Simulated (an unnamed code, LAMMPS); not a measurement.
**Localised basis functions on glassy B2O3 (500 atoms)**

Aim: test how closely localised support functions follow the reference on glassy B2O3 (500 atoms), and at what cost. A setting counts as converged where the r.m.s. difference of forces stays under 1 % of the r.m.s. force.

Calculated with the unnamed code; Kohn-Sham DFT, LDA, PAW (set soft_2), localised support functions (medium).

**Experiments to compare with.** In-situ synchrotron X-ray diffraction of B2O3 glass under compression gave the average B-O distance from the total correlation function, which stays virtually unchanged from ambient pressure up to 5 GPa (“Nature of Structural Transformations in the B2O3 Glass under High   Pressure”, 2008, arxiv:0805.1828): nearest B–O distance 1.35 Å.

## 1. The structure

The cell holds 500 atoms: 200 B and 300 O. Cell: a = 17.903 Å, b = 17.903 Å, c = 17.903 Å, α = 90.0°, β = 90.0°, γ = 90.0°. 500 atoms (200 B, 300 O) placed at random at 1.93 g/cm³, melted at 3000 K for 20 ps at fixed volume with the Buckingham and Coulomb pair potential of Guillot and Sator (Geochim. Cosmochim. Acta 71, 1249 (2007)) with the boron terms of Wang et al. (J. Non-Cryst. Solids 498, 294 (2018)). Quenched from 3000 K to 300 K at 100 K/ps and fixed volume, held 10 ps at zero pressure.

Limits known from the start: The quench rate of 100 K/ps is orders of magnitude faster than experiment, which tends to freeze in extra defects. The starting topology of bonds comes from the classical model, and needn't be the one that DFT or experiment would give. Sampling is at Γ alone, for a cell whose shortest periodic width is 18 Å.

## 2. Making the structure

A classical potential makes the cell, at a small fraction of what the same run would cost in DFT.

This step: classical MD, Buckingham and Coulomb pair potential of Guillot and Sator (Geochim. Cosmochim. Acta 71, 1249 (2007)) with the boron terms of Wang et al. (J. Non-Cryst. Solids 498, 294 (2018)) (LAMMPS 22 Jul 2025 - Update 4).

File in.lmp:

```
# melt-quench of B200O300
units metal
atom_style charge
boundary p p p
region box block 0 18.1483 0 18.1483 0 18.1483
create_box 2 box
mass 1 10.8100   # B
mass 2 15.9990   # O
create_atoms 1 random 200 655784 NULL overlap 1.5 maxtry 2000
create_atoms 2 random 300 655791 NULL overlap 1.5 maxtry 2000
pair_style buck/coul/long 9.0
pair_coeff * * 0.0 1.0 0.0
pair_coeff 1 2 206941.81 0.124 35.0018   # B-O
pair_coeff 2 2 9022.79 0.265 85.0921   # O-O
pair_coeff 1 1 484.40 0.35 0.0   # B-B
set type 1 charge 1.4175
set type 2 charge -0.945
kspace_style pppm 1.0e-4
neigh_modify delay 0 every 1 check yes
thermo_style custom step time temp pe press density
thermo_modify norm yes
timestep 0.001
thermo 100
min_style cg
minimize 1e-4 1e-4 200 2000
reset_timestep 0
velocity all create 3000 655785 mom yes dist gaussian
fix lim all nve/limit 0.05
fix lan all langevin 3000 3000 0.1 655786 zero yes
thermo 500
run 1000 post no
unfix lim
unfix lan
thermo 3333
fix md all nvt temp 3000 3000 0.1
run 20000 post no
unfix md
thermo 2700
fix md all nvt temp 3000 300 0.1
run 27000 post no
unfix md
thermo 3333
fix md all npt temp 300 300 0.1 iso 0 0 1
run 10000 post no
unfix md
write_dump all custom glass.dump id type xs ys zs modify sort id
```

On the command line:

```console
$ mpirun -np 2 lmp -in in.lmp -log none -nocite
```

The program printed:

```text
LAMMPS (22 Jul 2025 - Update 4)
Created orthogonal box = (0 0 0) to (18.1483 18.1483 18.1483)
Created 200 atoms
Created 300 atoms
PPPM initialization ...
  G vector (1/distance) = 0.32568842
  grid = 15 15 15
  estimated relative force accuracy = 6.7401233e-05
   Step          Time           Temp          PotEng         Press         Density
         0   0              0              0.36405381     1111757.8      1.9340002
       100   0.1            0             -11.570396     -13361.342      1.9340002
       102   0.102          0             -11.572907     -14607.544      1.9340002
Minimization stats:
  Stopping criterion = energy tolerance
  Energy initial, next-to-last, final =
     0.364053812892753  -11.5721156171533  -11.5729067841423
  Force two-norm initial, final = 903.98785 7.5460825
  Iterations, force evaluations = 102 147
   Step          Time           Temp          PotEng         Press         Density
         0   0              3000          -11.572907      19970.282      1.9340002
       500   0.5            2851.121      -11.365379      8233.5553      1.9340002
      1000   1              2790.7964     -11.396582      4706.8844      1.9340002
   Step          Time           Temp          PotEng         Press         Density
      1000   1              2790.7964     -11.396582      4706.8844      1.9340002
      3333   3.333          3071.2329     -11.443495      792.2394       1.9340002
      6666   6.666          2996.1508     -11.407872      18692.041      1.9340002
      9999   9.999          3050.6712     -11.45758       24901.86       1.9340002
     13332   13.332         2935.016      -11.483043      29784.482      1.9340002
     16665   16.665         3073.9311     -11.440932      29072.55       1.9340002
[... 2 lines left out ...]
   Step          Time           Temp          PotEng         Press         Density
[... 12 lines left out ...]
   Step          Time           Temp          PotEng         Press         Density
[... 1 line left out ...]
     49995   49.995         314.93548     -11.861052     -981.81352      2.0236363
     53328   53.328         306.39174     -11.861194     -3394.4036      2.0034123
     56661   56.661         295.63002     -11.86006       4509.4152      2.0245909
     58000   58             301.93306     -11.858735      4224.4764      2.0146872
```

## 3. Support functions medium

This cell is solved in support functions at the level medium, which serves as the reference here; no plane-wave run stands beside it.

File input.yaml:

```yaml
crystal:
  lattice:
    - [17.90272, 0.0, 0.0]
    - [0.0, 17.90272, 0.0]
    - [0.0, 0.0, 17.90272]
  atoms:
    - { symbol: B, position: [0.98572, 0.29242, 0.42661] }
    - { symbol: B, position: [0.35506, 0.07476, 0.4507] }
    - { symbol: B, position: [0.1986, 0.80116, 0.22144] }
    - { symbol: B, position: [0.86793, 0.58914, 0.11376] }
    - { symbol: B, position: [0.2257, 0.09432, 0.1275] }
    - { symbol: B, position: [0.64592, 0.17544, 0.04755] }
    - { symbol: B, position: [0.01171, 0.07247, 0.89072] }
    - { symbol: B, position: [0.8014, 0.32508, 0.12199] }
    - { symbol: B, position: [0.5115, 0.93096, 0.01335] }
    - { symbol: B, position: [0.3323, 0.91626, 0.28782] }
    - { symbol: B, position: [0.05338, 0.82161, 0.36268] }
    - { symbol: B, position: [0.49114, 0.71151, 0.01439] }
    - { symbol: B, position: [0.68478, 0.51716, 0.42072] }
    - { symbol: B, position: [0.34617, 0.01967, 0.02312] }
    - { symbol: B, position: [0.92219, 0.78772, 0.12975] }
    - { symbol: B, position: [0.29095, 0.6025, 0.02644] }
    - { symbol: B, position: [0.02038, 0.99248, 0.09192] }
    - { symbol: B, position: [0.75767, 0.52411, 0.18279] }
    - { symbol: B, position: [0.49368, 0.59787, 0.10986] }
    - { symbol: B, position: [0.10148, 0.42456, 0.0025] }
    - { symbol: B, position: [0.9279, 0.38547, 0.10564] }
    - { symbol: B, position: [0.95004, 0.37836, 0.27549] }
    - { symbol: B, position: [0.24891, 0.10264, 0.84899] }
    - { symbol: B, position: [0.86179, 0.93707, 0.49668] }
    - { symbol: B, position: [0.88634, 0.63724, 0.25488] }
    - { symbol: B, position: [0.40164, 0.5727, 0.93317] }
    - { symbol: B, position: [0.63018, 0.02685, 0.3886] }
    - { symbol: B, position: [0.23708, 0.24206, 0.15455] }
    - { symbol: B, position: [0.8778, 0.82491, 0.26531] }
    - { symbol: B, position: [0.19983, 0.04724, 0.27388] }
    - { symbol: B, position: [0.44629, 0.44176, 0.9995] }
    - { symbol: B, position: [0.3468, 0.35223, 0.37392] }
    [... 462 atom lines left out ...]
    - { symbol: O, position: [0.95877, 0.12114, 0.69432] }
    - { symbol: O, position: [0.22096, 0.70966, 0.54161] }
    - { symbol: O, position: [0.31618, 0.24727, 0.9365] }
    - { symbol: O, position: [0.06512, 0.95, 0.47797] }
    - { symbol: O, position: [0.47847, 0.72661, 0.52594] }
    - { symbol: O, position: [0.68304, 0.54131, 0.19087] }
kpoints:
  mp_grid: { grid: [1, 1, 1] }
hamiltonian:
  xc: lda
scf:
  occupations: { method: fermi_dirac, width: 0.025 }
  eigensolver: { kind: { support_functions: { accuracy: medium } } }
  mixing: { beta: 0.4 }
  max_iter: 150
output:
  forces: true
  eigenvalues: true
```

On the command line:

```console
$ dft run input.yaml --threads 8 --pin off --max-ram 15872MiB --backend cpu --events-out ev --progress --plain --runs-dir out
```

The program printed:

```text
Warning: scf.eigensolver.kind.support_functions: disabling space-group detection — the functions' gradient is summed over unrotated k-points, so no spatial operation reduces the k-mesh or symmetrises the density; time reversal is kept, so that k and −k are solved as one point where they differ and the mesh holds both, and exact exchange and, on two spinor components, a DFT+U term hold to it where the run has them: [...]
Warning: basis.ecutwfc = 464 eV, auto-derived: no grid that the accuracy of the support functions lays serves the files at the lower one that their records recommend; a deck with other species or settings can derive another value
settings of this run that can trade accuracy for cost: scf.eigensolver.kind.support_functions [...]
Engine: dft, x86_64-unknown-linux-gnu
Pseudopotentials: kind: paw
Pseudopotential: B, paw, valence charge 3, recommended cutoff 420 eV (normal), B.paw
Pseudopotential: O, paw, valence charge 6, recommended cutoff 420 eV (normal), O.paw
[... 3 lines on functional and potentials left out ...]
Crystal: 500 atoms, lattice volume = 5737.954 Å³
Basis set: ecut = 464 eV, 130195 PW (Γ)
Bands: 1440, of which v1, the nominal top of the filled ones, is band 1200 counted from 1 (1199 counted from 0)
Symmetry: 1 space group operations
k-points: 1
[... 7 lines on functional and potentials left out ...]
Initial density: superposition of atomic densities (chi_scale 0.1, normalization cell, long waves kept (reshape's long-wave potential 0.13 eV rms))
Initial wavefunctions: pseudopotential atomic-orbital guess
Eigensolver: Support functions (medium, 108×108×108 points, laid for a spacing of at most 0.183426 Å, radius 3.512355 Å, 27 sites without an atom, 1 species' potentials softened for the grid, 2 wholly corrected for its errors in the mean over positions, 2 with the egg-box correction, energy correction by stochastic trace)
Functional: x = slater, c = lda
SCF iter   1: F=—  HF=-196790.182393 eV  |F-HF|=—  |Δ(HF+E_count)|=         —  Δρ=8.95e-2  dr2=4.04e2  ethr=1.00e-1
preconditioner: auto → Resta (q_TF=auto, 2.359 Å⁻¹)  ε∞=3.0  [insulator: Δε(μ)=5.839 eV  Ē_g=33.562 eV  σ=0.025 eV  W_gap=1.00  n_scr=1308 (ndim 8)  ℏωp=24.0 eV  f_vac=0.097  D(μ)=0.00/eV (n_scr^D=0)  ε∞_Penn≈1.5]
SCF iter   2: F=—  HF=-196931.767450 eV  |F-HF|=—  |Δ(HF+E_count)|=    1.42e2  Δρ=5.75e-2  dr2=1.69e2  ethr=1.68e-2
SCF iter   3: F=—  HF=-196899.760015 eV  |F-HF|=—  |Δ(HF+E_count)|=    3.20e1  Δρ=3.20e-2  dr2=4.83e1  ethr=7.03e-3  κ⁻¹=1.0e0(r=1)
SCF iter   4: F=—  HF=-196885.436215 eV  |F-HF|=—  |Δ(HF+E_count)|=    1.43e1  Δρ=1.35e-2  dr2=8.02e0  ethr=2.01e-3  κ⁻¹=1.6e-2(r=2)
SCF iter   5: F=—  HF=-196883.450629 eV  |F-HF|=—  |Δ(HF+E_count)|=    1.99e0  Δρ=2.92e-3  dr2=4.21e-1  ethr=3.34e-4  κ⁻¹=2.0e-4(r=3)
SCF iter   6: F=—  HF=-196883.648211 eV  |F-HF|=—  |Δ(HF+E_count)|=   1.98e-1  Δρ=1.17e-3  dr2=9.20e-2  ethr=1.75e-5  κ⁻¹=7.0e-5(r=4)
SCF iter   7: F=—  HF=-196883.782125 eV  |F-HF|=—  |Δ(HF+E_count)|=   1.34e-1  Δρ=3.95e-4  dr2=1.02e-2  ethr=3.83e-6  κ⁻¹=5.1e-6(r=5)
SCF iter   8: F=—  HF=-196883.814847 eV  |F-HF|=—  |Δ(HF+E_count)|=   3.27e-2  Δρ=2.14e-4  dr2=2.87e-3  ethr=4.26e-7  κ⁻¹=1.7e-6(r=6)
SCF iter   9: F=—  HF=-196883.834350 eV  |F-HF|=—  |Δ(HF+E_count)|=   1.95e-2  Δρ=6.55e-5  dr2=2.89e-4  ethr=1.20e-7  κ⁻¹=2.0e-7(r=7)
SCF iter  10: F=—  HF=-196883.846553 eV  |F-HF|=—  |Δ(HF+E_count)|=   1.22e-2  Δρ=3.24e-5  dr2=6.41e-5  ethr=1.20e-8  κ⁻¹=2.1e-7(r=7)
SCF iter  11: F=—  HF=-196883.855495 eV  |F-HF|=—  |Δ(HF+E_count)|=   8.94e-3  Δρ=1.27e-5  dr2=9.08e-6  ethr=2.67e-9  κ⁻¹=1.1e-7(r=7)
SCF iter  12: F=-196883.855505 eV  HF=-196883.855504 eV  |F-HF|=1.35e-6  |Δ(HF+E_count)|=   9.06e-6  Δρ=4.43e-6  dr2=1.38e-6  ethr=3.78e-10
SCF 1 converged in 12 iterations: F = -196883.936694 eV  dr2 = 1.38e-6
  greatest PAW one-centre occupation: 0.857 electrons in one spin orbital (limit 2), on the O atom at site 280 (counted from 0), in its partial waves of l = 0
SCF converged after 12 iterations
Stability not checked: this state was not tested for a lower state beside it, because the mixer in use, unlike msr1, does not test its closes by its own steps (another_mixer; see scf.mixing.algorithm and scf.lower_state_search)
Free energy (F): -196883.936694 eV
Harris-Foulkes:  -196883.936693 eV  (|F-HF|=1.35e-6)
Internal energy: -196883.936694 eV  (E = F + TS)
E sigma→0 (E₀):  -196883.936694 eV
Fermi energy:    3.704774 eV
--- Per-component energies (eV) ---
  E_band       = -15685.619255
  E_kinetic    = 61641.090896
  E_local      = -174707.093926  (includes V_loc(G=0)·N_el)
  E_nonlocal   = 17490.984594
  E_softening  = 0.168375  (part of E_nonlocal)
  E_grid_corr  = -0.062640  (part of E_nonlocal)
  E_hartree    = 63357.649137
  E_xc         = -27553.182625
  E_vxc        = -34817.750815  (∫ρ·V_xc dr)
  E_paw        = -58957.428729  (= ΣΔE_a)
  E_vpaw       = -12008.727412  (= ΣTr[D̂ρ^β])
  E_aug_tail   = 0.553669  (compensation charges beyond the density's cutoff)
  E_ewald      = -78194.671824
  E_core_change = 38.243303  (= ΣΔE_core)
  E_smearing   = -0.000000  (= −TS)
  E_closure    = 0.000000  (closes the sum)
  E_support_correction = -0.081189  (second-order, or where that is not computed along the SCF)
  E_support_correction_error = 9.1e-4  (of E_support_correction; not in F)
  Σ components = -196883.936694   (vs F -196883.936694, Δ=0.00e0)
--- Forces (eV/Å), atoms counted from 1 ---
  atom   1  B     -0.52130990    -0.42718945    -0.27493765
  atom   2  B     -1.78532743    -1.03735440    -2.13587358
  atom   3  B     -1.75546398    -0.40869822    -0.42954060
  atom   4  B      1.44843973     1.94220082    -0.06982111
  atom   5  B     -0.96062495     0.66827156     2.75450143
  atom   6  B      0.14140871    -0.22450386    -2.73549221
  atom   7  B     -0.18717275     4.54381777    -1.92456798
  atom   8  B     -0.73878882    -0.60086690    -0.01102112
  atom   9  B      1.16434764     1.00612302     0.37494007
  atom  10  B      1.15668275     2.21741308     0.15316566
  atom  11  B     -1.43314310     1.52543211    -2.30550429
  atom  12  B      0.03759158     0.61492164    -0.58233915
  atom  13  B     -0.13502340     0.62762361     1.88742231
  atom  14  B      0.81390662     2.30177298    -1.23999710
[...]
atom 499  O     -1.79224942    -0.08471085     0.69888771
  atom 500  O      1.96045930    -0.13009843    -0.31791027
  max |Σ_I F_I| component: 1.69e-3 eV/Å
--- Band table (eV) ---
  k-point 0: bands = ["-22.3387", "-22.0241", "-21.8797", "-19.4380", [... 1199 levels ...], "5.0837", "5.3106", "5.3498", "5.3903", "5.5126", "5.5579", "5.6845", "5.7036", "5.7422", "5.7722", "5.8262", "5.8954"]
settings of this run that can trade accuracy for cost: scf.eigensolver.kind.support_functions [...]
```

Run time: 2.1 min. Hardware: 8 threads of AMD EPYC 9R45, shared host; peak memory 12 GiB.

The program notes that the band table was not solved further than the SCF left it and it switched symmetry off.

Read from the output:

- free energy: -196883.9367 eV
- free energy per atom: -393.7679 eV/atom
- SCF cycles: 12
- r.m.s. force component: 0.9926 eV/Å
- longest force: 5.998 eV/Å
- Fermi energy: 3.705 eV
- gap (highest filled to lowest empty level): 2.237 eV

Neighbours are counted within 1.82 Å (O-B).

Length of the force by element and coordination:

| element | coordination | atoms | mean length of the force (eV/Å) | spread | least | most |
| --- | --- | --- | --- | --- | --- | --- |
| B | all | 200 | 2.01 | 0.927 | 0.287 | 6.00 |
| B | 3 | 197 | 2.01 | 0.931 | 0.287 | 6.00 |
| B | 4 | 3 | 1.73 | 0.497 | 1.26 | 2.42 |
| O | all | 300 | 1.14 | 0.616 | 0.160 | 3.28 |
| O | 2 | 297 | 1.14 | 0.619 | 0.160 | 3.28 |
| O | 3 | 3 | 1.21 | 0.182 | 0.982 | 1.43 |

The levels nearest the highest filled one (over half full), pooled over k-points and spins:

| level less the highest filled one (eV) | occupation |
| --- | --- |
| -0.620 | 2 |
| -0.582 | 2 |
| -0.437 | 2 |
| -0.326 | 2 |
| -0.323 | 2 |
| 0 | 2 |
| 2.24 | 0 |
| 2.27 | 0 |
| 2.41 | 0 |
| 2.49 | 0 |
| 2.72 | 0 |
| 2.76 | 0 |

(Continued in part 2 of 2.)

[Logs are printed without paths, hosts, clocks, repeated set-up lines and the standing remarks that a program may print on its own settings, such as how far it seeks lower states.]

[Hosts, paths, dates, database ids (printed as entryN), source tags and the programs' standing remarks are cut or masked in the printed files.]
